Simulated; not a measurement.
# Bands by layer and vacuum level of monolayer T-TiBr2

Aim: the bands that angle-resolved photoemission would see on monolayer T-TiBr2, and the vacuum level.

Main program and level: unnamed code; DFT, PBEsol, plane-wave PAW, default files, scalar-relativistic, in the first sound run; inputs show where later runs differ.

The database entry behind the starting cell has ideal inner coordinates that were not refined, so it need not match the best structure at ambient conditions.

## (1) The structure

It takes space group P-3m1 (No. 164, trigonal). Conventional cell: a = 3.629 Å, b = 3.629 Å, c = 6.492 Å, α = 90.00°, β = 90.00°, γ = 120.00°. Nearest to Br lie 3 Ti at 2.65 Å. Nearest to Ti lie 6 Br at 2.65 Å. Farther neighbours and most contacts between anions are not listed.

## (2) The crystal that the slab is cut from

The crystal itself, as given and without relaxation, is the reference for what the surface changes.

Contents of input.yaml:

```yaml
crystal:
  lattice:
    - [3.629, 0.0, 0.0]
    - [-1.8145, 3.1428061903, 0.0]
    - [0.0, 0.0, 6.492]
  atoms:
    - { symbol: Br, position: [0.6666666667, 0.3333333333, 0.75] }
    - { symbol: Br, position: [0.3333333333, 0.6666666667, 0.25] }
    - { symbol: Ti, position: [0.0, 0.0, 0.0] }
kpoints:
  mp_grid: { grid: [6, 6, 4] }
scf:
  occupations: { method: fermi_dirac, width: 0.02 }
  n_extra_bands: 4
hamiltonian:
  xc: pbesol
  pseudopotentials: { kind: paw }
output:
  forces: true
  stress: true
```

Launch:

```sh
$ dft run input.yaml --threads 2 --pin off --max-ram 4096MiB --backend cpu --events-out ev --progress --plain --runs-dir out
```

Numbers of over 12 decimals in the logs are rounded to 6 here.

Output:

```text
scf.n_extra_bands = 4 over 13 filled bands (N_el = 26.0): the run solves 17 bands
Engine: dft, x86_64-unknown-linux-gnu
Pseudopotentials: kind: paw
Pseudopotential: Br, paw, valence charge 7, recommended cutoff 420 eV (normal), Br.paw
Pseudopotential: Ti, paw, valence charge 12, recommended cutoff 420 eV (normal), Ti.paw
Functional definition: PBEsol
  exchange = pbesol_x
  correlation = pbesol_c
Crystal: 3 atoms, lattice volume = 74.043 Å³
Basis set: ecut = 420 eV, 1449 PW (Γ), exchange–correlation on 50×50×90 points (8 copies of the dense FFT grid, shifted against one another)
Bands: 17, of which v1, the nominal top of the filled ones, is band 13 counted from 1 (12 counted from 0)
Symmetry: 12 space group operations
Space group: P-3m1 (ITA 164), of the structure as read, at distance tolerance 4.2e-5 Å
k-points: 24 of 144
Non-local potential: Br, projectors of the file, l = 0: 2, l = 1: 2, l = 2: 2
Non-local potential: Ti, projectors of the file, l = 0: 3, l = 1: 2, l = 2: 3, l = 3: 1
PAW form: soft (Blöchl's): semilocal exchange-correlation on the pseudo side does not see the compensation charge
PAW frozen core: Br, regenerated for the run's functional, and the local potential with it (the file was generated under x = pbe(κ = 0.804, μ = 0.219515), c = pbe(β = 0.066725))
PAW frozen core: Ti, regenerated for the run's functional, and the local potential with it (the file was generated under x = pbe(κ = 0.804, μ = 0.219515), c = pbe(β = 0.066725))
PAW one-centre angular grid: Br, 110 points (default); XC on 64 Gauss nodes
PAW one-centre angular grid: Ti, 590 points (default); XC on 64 Gauss nodes
Initial density: superposition of atomic densities (neutral atoms: chi_scale 0, normalization atom), corrected by the library's trained network
Initial wavefunctions: pseudopotential atomic-orbital guess
Functional: x = pbesol(κ = 0.804, μ = 0.123457), c = pbesol(β = 0.046)
SCF iter   1: F=—  HF=-7950.012390 eV  |F-HF|=—  |Δ(HF+E_count)|=         —  Δρ=3.51e-3  dr2=1.54e-2  ethr=1.77e-3  ⟨swp⟩=6.6  Hψ=2286  notcnv=0
preconditioner: auto → LDOS  [metal: Δε(μ)=0.041 eV  Ē_g=8.256 eV  σ=0.020 eV  W_gap=0.47  n_scr=22 (ndim 8)  ℏωp=18.3 eV  f_vac=0.027  D(μ)=2.93/eV (n_scr^D=22)  β→1.0]
SCF iter   2: F=—  HF=-7950.010532 eV  |F-HF|=—  |Δ(HF+E_count)|=   1.86e-3  Δρ=2.06e-3  dr2=5.26e-3  ethr=5.94e-5  ⟨swp⟩=2.0  Hψ=985  notcnv=0
SCF iter   3: F=—  HF=-7950.009174 eV  |F-HF|=—  |Δ(HF+E_count)|=   1.36e-3  Δρ=4.00e-4  dr2=1.94e-4  ethr=2.02e-5  ⟨swp⟩=3.0  Hψ=811  notcnv=0
SCF iter   4: F=—  HF=-7950.009145 eV  |F-HF|=—  |Δ(HF+E_count)|=   2.88e-5  Δρ=1.67e-4  dr2=2.94e-5  ethr=7.45e-7  ⟨swp⟩=2.5  Hψ=629  notcnv=0
SCF iter   5: F=—  HF=-7950.009128 eV  |F-HF|=—  |Δ(HF+E_count)|=   1.73e-5  Δρ=5.95e-5  dr2=3.59e-6  ethr=1.13e-7  ⟨swp⟩=2.1  Hψ=597  notcnv=0
SCF iter   6: F=—  HF=-7950.009128 eV  |F-HF|=—  |Δ(HF+E_count)|=   7.41e-8  Δρ=3.72e-5  dr2=7.08e-7  ethr=1.38e-8  ⟨swp⟩=2.2  Hψ=512  notcnv=0
SCF iter   7: F=-7950.009128 eV  HF=-7950.009128 eV  |F-HF|=1.25e-8  |Δ(HF+E_count)|=   1.55e-7  Δρ=6.60e-6  dr2=2.68e-8  ethr=3.85e-10  ⟨swp⟩=3.8  Hψ=1700  notcnv=0
SCF 1 converged in 7 iterations: F = -7950.009128 eV  dr2 = 2.68e-8
  greatest PAW one-centre occupation: 0.999 electrons in one spin orbital (limit 2), on the Ti atom at site 2 (counted from 0), in its partial waves of l = 0
SCF converged after 7 iterations
Free energy (F): -7950.009128 eV
Harris-Foulkes:  -7950.009128 eV  (|F-HF|=1.25e-8)
Internal energy: -7950.004934 eV  (E = F + TS)
E sigma→0 (E₀):  -7950.007031 eV
Entropy (-TS):   -0.004194 eV (-1.398 meV/atom)
Fermi energy:    7.872520 eV
--- Per-component energies (eV) ---
  E_band       = -242.930400
  E_kinetic    = 537.743344
  E_local      = -1879.121895  (includes V_loc(G=0)·N_el)
  E_nonlocal   = 152.797275
  E_hartree    = 734.373925
  E_xc         = -618.890070
  E_vxc        = -328.197095  (∫ρ·V_xc dr)
  E_paw        = -5429.159924  (= ΣΔE_a)
  E_vpaw       = -194.906216  (= ΣTr[D̂ρ^β])
  E_aug_tail   = 0.000121  (compensation charges beyond the density's cutoff)
  E_ewald      = -1448.071637
  E_core_change = 0.323925  (= ΣΔE_core)
  E_smearing   = -0.004194  (= −TS)
  E_closure    = 0.000000  (closes the sum)
  Σ components = -7950.009128   (vs F -7950.009128, Δ=0.00e0)
--- Forces (eV/Å), atoms counted from 1 ---
  atom   1  Br     0.00000000    -0.00000000     0.33555990
  atom   2  Br     0.00000000     0.00000000    -0.33555990
  atom   3  Ti     0.00000000    -0.00000000     0.00000000
  max |Σ_I F_I| component: 4.63e-18 eV/Å
--- Stress (GPa, compression-positive) ---
       -5.313233      -0.000000       0.000000
        0.000000      -5.313233      -0.000000
        0.000000      -0.000000      -2.044969
  P = ⅓ Tr σ = -4.2238 GPa (-42.238 kbar)
```

The job ended after 1.1 s (2 threads of Intel Xeon 6975P-C (Granite Rapids), shared host; peak memory 0.45 GiB).

In the SCF lines HF is the Harris–Foulkes energy and dr2 the Hartree energy of the density residual, in eV; the loop may stop once dr2 is under the threshold and the program's other checks hold. Hψ counts applications of the Hamiltonian.

This run has no spin polarisation, although Ti can carry a moment.

Numbers from this step:

```yaml
free_energy: -7950.0091 eV
energy_at_zero_smearing: -7950.0070 eV
smearing_term_ts: 0.004194 eV
fermi_energy: 7.873 eV
symmetry_operations: 12
pressure: -4.224 GPa
```

At this lattice the functional leaves a pressure of -4.2 GPa, which narrows the bands against the functional's own equilibrium.

## (3) Relaxing the atoms

System of this step: TiBr2. The cell holds 3 atoms: 2 Br and 1 Ti. Cell: a = 3.629 Å, b = 3.629 Å, c = 18.246 Å, α = 90.0°, β = 90.0°, γ = 120.0°. It derives from TiBr2. How the cell was made: sheets cut from a layered crystal; 1 sheet. Regions: L1, 1 atom (1 Br); L2, 1 atom (1 Ti); L3, 1 atom (1 Br). Vacuum lies along c.

The cut or typed positions aren't at rest, and spectra shift with geometry, so the relaxation comes first. A dispersion term is on.

Contents of input.yaml:

```yaml
crystal:
  lattice:
    - [3.629, 0.0, 0.0]
    - [-1.8145, 3.14280619, 0.0]
    - [0.0, 0.0, 18.246]
  atoms:
    - { symbol: Br, position: [0.333333333, 0.666666667, 0.588951003] }
    - { symbol: Ti, position: [0.0, 0.0, 0.5], spin: -0.6 }
    - { symbol: Br, position: [0.666666667, 0.333333333, 0.411048997] }
magnetization:
  spin_polarized: true
kpoints:
  mp_grid: { grid: [6, 6, 1] }
scf:
  occupations: { method: fermi_dirac, width: 0.02 }
  n_extra_bands: 8
hamiltonian:
  xc: pbesol
  pseudopotentials: { kind: paw }
  dispersion: d3bj
output:
  forces: true
  write_potential: true
  volumetric_format: []
relax:
  f_tol: 0.03
  max_steps: 45
```

Output:

```text
[...]
Crystal: 3 atoms, lattice volume = 208.100 Å³
Basis set: ecut = 420 eV, 4021 PW (Γ), exchange–correlation on 50×50×250 points (8 copies of the dense FFT grid, shifted against one another)
Bands: 21, of which v1, the nominal top of the filled ones, is band 13 counted from 1 (12 counted from 0)
Symmetry: 12 space group operations
[...]
k-points: 7 of 36
[...]
Starting moments: Σ|m| = 0.6 μB on 1 of 3 sites
[...]
iter 1 solved again at ethr=2.26e-3 eV; its pass at ethr=3.10e-3 eV (dr2=5.88e-1 eV) is discarded
[...]
SCF iter  13: F=-7950.594319 eV  HF=-7950.594319 eV  |F-HF|=6.82e-9  |Δ(HF+E_count)|=   6.44e-8  Δρ=1.00e-5 (↑2.30e-6 ↓1.00e-5)  dr2=8.96e-8  dr2_m=4.35e-8  M=-0.445 μB ∫|m|=0.460 μB  ethr=3.99e-10  ⟨swp⟩=8.0  Hψ=2056  notcnv=0
SCF 1 converged in 13 iterations: F = -7950.594319 eV  dr2 = 8.96e-8
[...]
relax step   1: F+E_penalty+E_count = -7950.59431896 eV  Δ(F+E_penalty+E_count) = +0.000e0 eV  max|allowed force component| = 3.488e-1 eV/Å  Δτ_max = 0.0000 Å  (13 SCF iters, dr2 threshold 2.25e-5 eV, accepted)
[...]
Starting moments: Σ|m| = 0.6 μB on 1 of 3 sites; this step starts from the density that it was given
[...]
SCF iter   2: F=—  HF=-7950.600912 eV  |F-HF|=—  |Δ(HF+E_count)|=   2.60e-3  Δρ=9.90e-4 (↑9.90e-4 ↓8.50e-4)  dr2=2.37e-3  dr2_m=5.03e-4  M=-0.500 μB ∫|m|=0.514 μB  β_m=0.31  ethr=9.91e-5  ⟨swp⟩=2.3  Hψ=443  notcnv=0  defer=32
[...]
spin=Collinear: LDOS preconditioning applied to the charge; magnetization (m = ρ↑ − ρ↓) channel mixes plain (no charge-response kernel on spin).
SCF iter   3: F=—  HF=-7950.601090 eV  |F-HF|=—  |Δ(HF+E_count)|=   1.78e-4  Δρ=7.28e-4 (↑7.28e-4 ↓5.94e-4)  dr2=1.16e-3  dr2_m=2.73e-4  M=-0.501 μB ∫|m|=0.515 μB  β_m=0.65  ethr=9.10e-6  ⟨swp⟩=1.7  Hψ=327  notcnv=0  defer=32
[...]
SCF iter   7: F=-7950.601199 eV  HF=-7950.601199 eV  |F-HF|=1.14e-8  |Δ(HF+E_count)|=   1.74e-7  Δρ=3.11e-6 (↑1.15e-6 ↓3.11e-6)  dr2=2.54e-8  dr2_m=5.44e-9  M=-0.504 μB ∫|m|=0.521 μB  ethr=9.36e-10  ⟨swp⟩=8.0  Hψ=1896  notcnv=0
SCF 2 converged in 7 iterations: F = -7950.601199 eV  dr2 = 2.54e-8
relax step   2: F+E_penalty+E_count = -7950.60119934 eV  Δ(F+E_penalty+E_count) = -6.880e-3 eV  max|allowed force component| = 3.134e-1 eV/Å  Δτ_max = 0.0915 Å  (7 SCF iters, dr2 threshold 7.60e-6 eV, accepted)
SCF iter   1: F=—  HF=-7950.610957 eV  |F-HF|=—  |Δ(HF+E_count)|=         —  Δρ=4.57e-4 (↑4.06e-4 ↓4.57e-4)  dr2=1.37e-3  dr2_m=6.83e-6  M=-0.503 μB ∫|m|=0.519 μB  β_m=0.65  ethr=1.90e-4  ⟨swp⟩=4.3  Hψ=834  notcnv=0  defer=30
[...]
SCF iter   7: F=-7950.613401 eV  HF=-7950.613401 eV  |F-HF|=1.90e-8  |Δ(HF+E_count)|=   5.80e-8  Δρ=2.73e-6 (↑2.73e-6 ↓1.91e-6)  dr2=3.33e-8  dr2_m=7.53e-9  M=-0.501 μB ∫|m|=0.517 μB  ethr=3.20e-9  ⟨swp⟩=8.6  Hψ=1914  notcnv=0
SCF 3 converged in 7 iterations: F = -7950.613401 eV  dr2 = 3.33e-8
relax step   3: F+E_penalty+E_count = -7950.61340110 eV  Δ(F+E_penalty+E_count) = -1.220e-2 eV  max|allowed force component| = 1.847e-3 eV/Å  Δτ_max = 0.0393 Å  (7 SCF iters, dr2 threshold 6.14e-6 eV, accepted)
[...]
SCF iter   4: F=-7950.613401 eV  HF=-7950.613401 eV  |F-HF|=4.04e-10  |Δ(HF+E_count)|=   6.86e-9  Δρ=2.67e-7 (↑2.52e-7 ↓2.67e-7)  dr2=4.95e-10  dr2_m=1.71e-11  M=-0.501 μB ∫|m|=0.517 μB  ethr=1.56e-12  ⟨swp⟩=5.7  Hψ=1618  notcnv=0
SCF 4 converged in 4 iterations: F = -7950.613401 eV  dr2 = 4.95e-10
relax step   4: F+E_penalty+E_count = -7950.61340114 eV  Δ(F+E_penalty+E_count) = -4.067e-8 eV  max|allowed force component| = 1.913e-3 eV/Å  Δτ_max = 0.0000 Å  (4 SCF iters, accepted)
NSCF: frozen V_eff on 7 k-points
the band table was solved once a step of the walk had ended and its energy, with any forces and stress, was formed, with the checks that follow a solve (2357 applications of the Hamiltonian). They found nothing against the state; the energy, forces and stress were not computed again (output.eigenvalues in the input reference)
WARN: The output density's exchange-correlation potential varies sharply where the density is thin. Do not read a vacuum level from v_tot or v_xc, or from such a field of the output density. On a cell that repeats whose density bears no net charge and no dipole along the vacuum's axis use v_es (v_loc + v_h of the components); under efield.dipole_correction with no amplitude use v_es + v_field, which holds any externa [...]
SCF converged after 4 iterations
Magnetization: -0.5007 μB (12.7497 up, 13.2503 down)
Absolute magnetization: 0.5174 μB (∫|ρ↑−ρ↓|, with the PAW one-centre terms)
[...]
Per-site moments (μB) at R_I (Å): [(-0.00242311, 1.080193), (-0.381724, 1.080193), (-0.00242311, 1.080193)]
Free energy (F): -7950.613401 eV
[...]
Internal energy: -7950.610780 eV  (E = F + TS)
E sigma→0 (E₀):  -7950.612091 eV
Entropy (-TS):   -0.002621 eV (-0.874 meV/atom)
Fermi energy:    0.479519 eV
[...]
--- Forces (eV/Å), atoms counted from 1 ---
  atom   1  Br    -0.00000000    -0.00000000     0.00191298
  atom   2  Ti     0.00000000     0.00000000     0.00000000
  atom   3  Br     0.00000000     0.00000000    -0.00191298
  max |Σ_I F_I| component: 1.16e-18 eV/Å
--- Band table (eV; the first three rows and the last of 14) ---
  k-point 0 ↑: bands = [... 9 lower, -4.0086, -2.8248, -2.8248, 0.5841, 0.6119, 0.6119, 2.0755, 2.0755, ... 4 higher]
  k-point 1 ↑: bands = [... 9 lower, -4.0001, -3.6717, -3.1667, 0.3733, 0.9243, 0.9471, 1.7264, 2.0660, ... 4 higher]
  k-point 2 ↑: bands = [... 9 lower, -4.1578, -4.0157, -3.6589, -0.0682, 1.3917, 1.4103, 2.1939, 2.2289, ... 4 higher]
  k-point 6 ↓: bands = [... 9 lower, -4.9154, -4.5235, -4.5235, 0.7661, 0.7661, 0.7971, 2.0841, 2.0841, ... 4 higher]
--- Relaxed structure (4 steps of the walk, 4 accepted, 0 SCFs on fresh bases) ---
  F+E_penalty+E_count = -7950.61340114 eV   max|allowed force component| = 1.913e-3 eV/Å
  atoms:
    - { symbol: Br, position: [0.333333, 0.666667, 0.586091] }
    - { symbol: Ti, position: [0, 0, 0.500000] }
    - { symbol: Br, position: [0.666667, 0.333333, 0.413909] }
```

Run time: 10 s. Hardware: 2 threads; peak memory 0.58 GiB.

Step by step:

| step | energy less that of the first step (eV) | largest force component (eV/Å) |
| --- | --- | --- |
| 1 | 0.0000 | 0.3488 |
| 2 | -0.0069 | 0.3134 |
| 3 | -0.0191 | 0.0018 |
| 4 | -0.0191 | 0.0019 |

The run keeps the 12 symmetry operations that it works with, so distortions that break them were not tested.

The atoms that moved most (Å):

| atom | dx | dy | dz | length |
| --- | --- | --- | --- | --- |
| Br1 | 0.000 | 0.000 | -0.052 | 0.052 |
| Br3 | 0.000 | 0.000 | 0.052 | 0.052 |

Final coordinates:

```xyz
3
Lattice="3.6290 0.0000 0.0000 -1.8145 3.1428 0.0000 0.0000 0.0000 18.2460" Properties=species:S:1:pos:R:3
Br    0.0000    2.0952   10.6938
Ti    0.0000    0.0000    9.1230
Br    1.8145    1.0476    7.5522
```

This step gave:

- free energy: -7950.6134 eV
- energy at zero smearing: -7950.6121 eV
- smearing term TS: 0.002621 eV
- Fermi energy: 0.4795 eV
- magnetization: -0.5007 μB
- absolute magnetization: 0.5174 μB
- site moments: -0.002423, -0.3817, -0.002423 μB
- work function, upper face: 3.665 eV
- work function, lower face: 3.665 eV

The relaxation ends 6.4 meV an atom lower, with a largest force component of 0.0019 eV/Å.

## (4) Bands by layer

The main run: bands along the zone's path, the projected DOS and the planar potential.

Contents of input.yaml:

```yaml
crystal:
  lattice:
    - [3.6289999998, 0.0, 0.0]
    - [-1.8144999999, 3.1428061902, 0.0]
    - [0.0, 0.0, 18.246]
  atoms:
    - { symbol: Br, position: [0.3333333333, 0.6666666667, 0.586090747] }
    - { symbol: Ti, position: [0.0, 0.0, 0.5], spin: -0.6 }
    - { symbol: Br, position: [0.6666666667, 0.3333333333, 0.413909253] }
magnetization:
  spin_polarized: true
kpoints:
  mp_grid: { grid: [12, 12, 1] }
scf:
  occupations: { method: fermi_dirac, width: 0.02 }
  n_extra_bands: 8
hamiltonian:
  xc: pbesol
  pseudopotentials: { kind: paw }
output:
  forces: true
  write_potential: true
  volumetric_format: []
  efg: { contact_densities: true }
  dos:
    projected: true
    de: 0.05
    e_range: [-30, 12]
    method: { smearing: { sigma: 0.12, scheme: gaussian } }
  eigenstates:
    kpoints:
      - [0.33333333, 0.33333333, 0.0]
      - [0.31666667, 0.31666667, 0.0]
      - [0.3, 0.3, 0.0]
      - [0.28333333, 0.28333333, 0.0]
      - [0.26666667, 0.26666667, 0.0]
      - [0.25, 0.25, 0.0]
      # [... 40 more points ...]
      - [0.36666667, 0.26666667, 0.0]
      - [0.35, 0.3, 0.0]
    e_range: [-8.0, 6.0]
    unfold:
      supercell_matrix: [[1, 0, 0], [0, 1, 0], [0, 0, 1]]
      layers:
        axis: 3
        edges: [0.194683, 0.435432, 0.467116, 0.532884, 0.564568, 0.805317]
```

Output:

```text
[...]
Crystal: 3 atoms, lattice volume = 208.100 Å³
Basis set: ecut = 420 eV, 4021 PW (Γ), exchange–correlation on 50×50×250 points (8 copies of the dense FFT grid, shifted against one another)
Bands: 21, of which v1, the nominal top of the filled ones, is band 13 counted from 1 (12 counted from 0)
Symmetry: 12 space group operations
[...]
k-points: 19 of 144
[...]
Starting moments: Σ|m| = 0.6 μB on 1 of 3 sites
[...]
SCF iter  15: F=-7950.033296 eV  HF=-7950.033296 eV  |F-HF|=2.38e-10  |Δ(HF+E_count)|=   1.91e-9  Δρ=1.98e-7 (↑1.75e-7 ↓1.98e-7)  dr2=3.03e-10  dr2_m=2.65e-11  M=-1.423 μB ∫|m|=1.462 μB  ethr=1.30e-12  ⟨swp⟩=13.9  Hψ=5702  notcnv=0
SCF 1 converged in 15 iterations: F = -7950.033296 eV  dr2 = 3.03e-10
[...]
SCF iter   3: F=—  HF=-7950.033265 eV  |F-HF|=—  |Δ(HF+E_count)|=   6.83e-3  Δρ=3.42e-4 (↑1.67e-4 ↓3.42e-4)  dr2=1.71e-4  dr2_m=1.09e-4  M=-1.443 μB ∫|m|=1.484 μB  ethr=3.85e-6  ⟨swp⟩=1.0  Hψ=2336  notcnv=0
an SCF towards Hund's moment on open shells that bore less, with the run's symmetry operations kept, reached no lower state that the run goes on to. This is no proof of a minimum
[...]
SCF converged after 15 iterations
Magnetization: -1.4234 μB (12.2883 up, 13.7117 down)
Absolute magnetization: 1.4626 μB (∫|ρ↑−ρ↓|, with the PAW one-centre terms)
[...]
Per-site moments (μB) at R_I (Å): [(-0.00998941, 1.080193), (-1.060432, 1.080193), (-0.00998941, 1.080193)]
Free energy (F): -7950.033296 eV
[...]
Internal energy: -7950.029247 eV  (E = F + TS)
E sigma→0 (E₀):  -7950.031271 eV
Entropy (-TS):   -0.004049 eV (-1.350 meV/atom)
Fermi energy:    0.565591 eV
[...]
--- Forces (eV/Å), atoms counted from 1 ---
  atom   1  Br     0.00000000     0.00000000     0.13705642
  atom   2  Ti     0.00000000     0.00000000     0.00000000
  atom   3  Br    -0.00000000     0.00000000    -0.13705642
  max |Σ_I F_I| component: 2.78e-17 eV/Å
--- PAW observables at the nuclei: V_zz in 10²¹ V/m², potentials from the cell's mean, atoms counted from 1 ---
  atom   1  Br V_zz =    +0.265927   η = 0.0000   by run symmetry: allowed
            electrostatic potential = -4899.132493 V   contact ρ = 292712.319526 e/Å³   contact ρ_s (e/Å³): all electrons +0.134343, valence +0.140889
  atom   2  Ti V_zz =    -0.904983   η = 0.0000   by run symmetry: allowed
[...]
atom   3  Br V_zz =    +0.265927   η = 0.0000   by run symmetry: allowed
[...]
--- Band table (eV; the first three rows and the last of 38) ---
  k-point 0 ↑: bands = [... 9 lower, -3.9551, -2.8199, -2.8199, 1.0616, 1.0927, 1.0927, 2.3442, 2.3442, ... 4 higher]
  k-point 1 ↑: bands = [... 9 lower, -3.7164, -3.1761, -2.9146, 1.0134, 1.1746, 1.1959, 2.1614, 2.3341, ... 4 higher]
  k-point 2 ↑: bands = [... 9 lower, -3.9677, -3.6521, -3.1462, 0.8305, 1.3907, 1.4409, 1.9889, 2.3359, ... 4 higher]
  k-point 18 ↓: bands = [... 9 lower, -4.9539, -4.5515, -4.5515, 0.5158, 0.5609, 0.5609, 2.0304, 2.0304, ... 4 higher]
```

The job ended after 29 s (2 threads; peak memory 0.82 GiB).

This step gave:

- free energy: -7950.0333 eV
- energy at zero smearing: -7950.0313 eV
- smearing term TS: 0.004049 eV
- Fermi energy: 0.5656 eV
- magnetization: -1.423 μB
- absolute magnetization: 1.463 μB
- site moments: -0.009989, -1.060, -0.009989 μB
- zero of energy: Fermi level
- share of occupied states in no projected shell: 0.0094 of the occupied states in the window
- DOS at the Fermi level: 2.634 states/eV/cell
- work function, upper face: 3.586 eV
- work function, lower face: 3.586 eV

A(k,E), total, spin up over k along the path and E. Zero: Fermi level.

Values in eV⁻¹, 12 rows by 16 columns, each cell a mean:
```
0.1 0.1 0.1 0.1 0.8 1.3 1.3 1.3 1.2 0.4 0.1 0.3 0.5 0.3 0.1 0.1
2.0 1.9 1.8 1.2 0.7 1.4 2.6 2.1 1.1 1.2 1.9 2.3 2.6 2.4 2.0 2.0
2.9 2.4 1.5 2.0 2.5 1.8 0.8 1.2 2.6 2.8 2.1 1.7 1.3 1.5 2.0 2.8
0.2 0.7 1.7 1.9 1.9 2.3 2.8 2.6 1.6 1.1 0.7 0.2 0.2 0.6 1.0 0.3
0.0 0.0 0.1 0.1 0.1 0.1 0.1 0.1 0.1 0.1 0.4 0.8 0.9 0.5 0.1 0.0
0.0 0.0 0.0 0.0 0.0 0.0 0.1 0.1 0.0 0.0 0.0 0.0 0.0 0.0 0.0 0.0
0.0 0.0 0.0 0.0 0.1 0.1 0.1 0.1 0.1 0.1 0.0 0.0 0.0 0.0 0.0 0.0
0.1 0.1 0.1 0.2 0.9 1.7 2.0 1.9 1.2 0.7 0.2 0.1 0.1 0.1 0.1 0.1
0.6 1.0 1.9 2.8 2.9 2.6 2.9 2.7 2.8 2.5 2.8 2.8 2.5 2.0 0.8 0.5
2.7 3.0 2.3 1.6 1.4 0.8 0.2 0.5 1.1 1.6 1.2 1.3 1.6 2.0 3.3 2.9
2.8 2.0 2.0 1.6 1.0 0.9 0.7 0.8 1.0 1.4 1.9 1.3 1.1 1.1 1.6 2.7
0.1 0.1 0.1 0.1 0.1 0.2 0.3 0.2 0.1 0.1 0.1 0.8 1.0 1.0 0.5 0.1
```
Columns: k along the path (Å⁻¹) from 0 to 2.73; rows upwards: E (eV) from -7.7 to 3.49.

[end of part 1 of 4]

[Logs are printed without paths, hosts, clocks, repeated set-up lines and the standing remarks that a program may print on its own settings, such as how far it seeks lower states.]

[Hosts, paths, dates, database ids (printed as entryN), source tags and the programs' standing remarks are cut or masked in the printed files.]

[Maps of the electrostatic potential energy from the program leave out the sawtooth potential of an applied field or a dipole correction, so their vacuum need not be flat; work functions include it.]
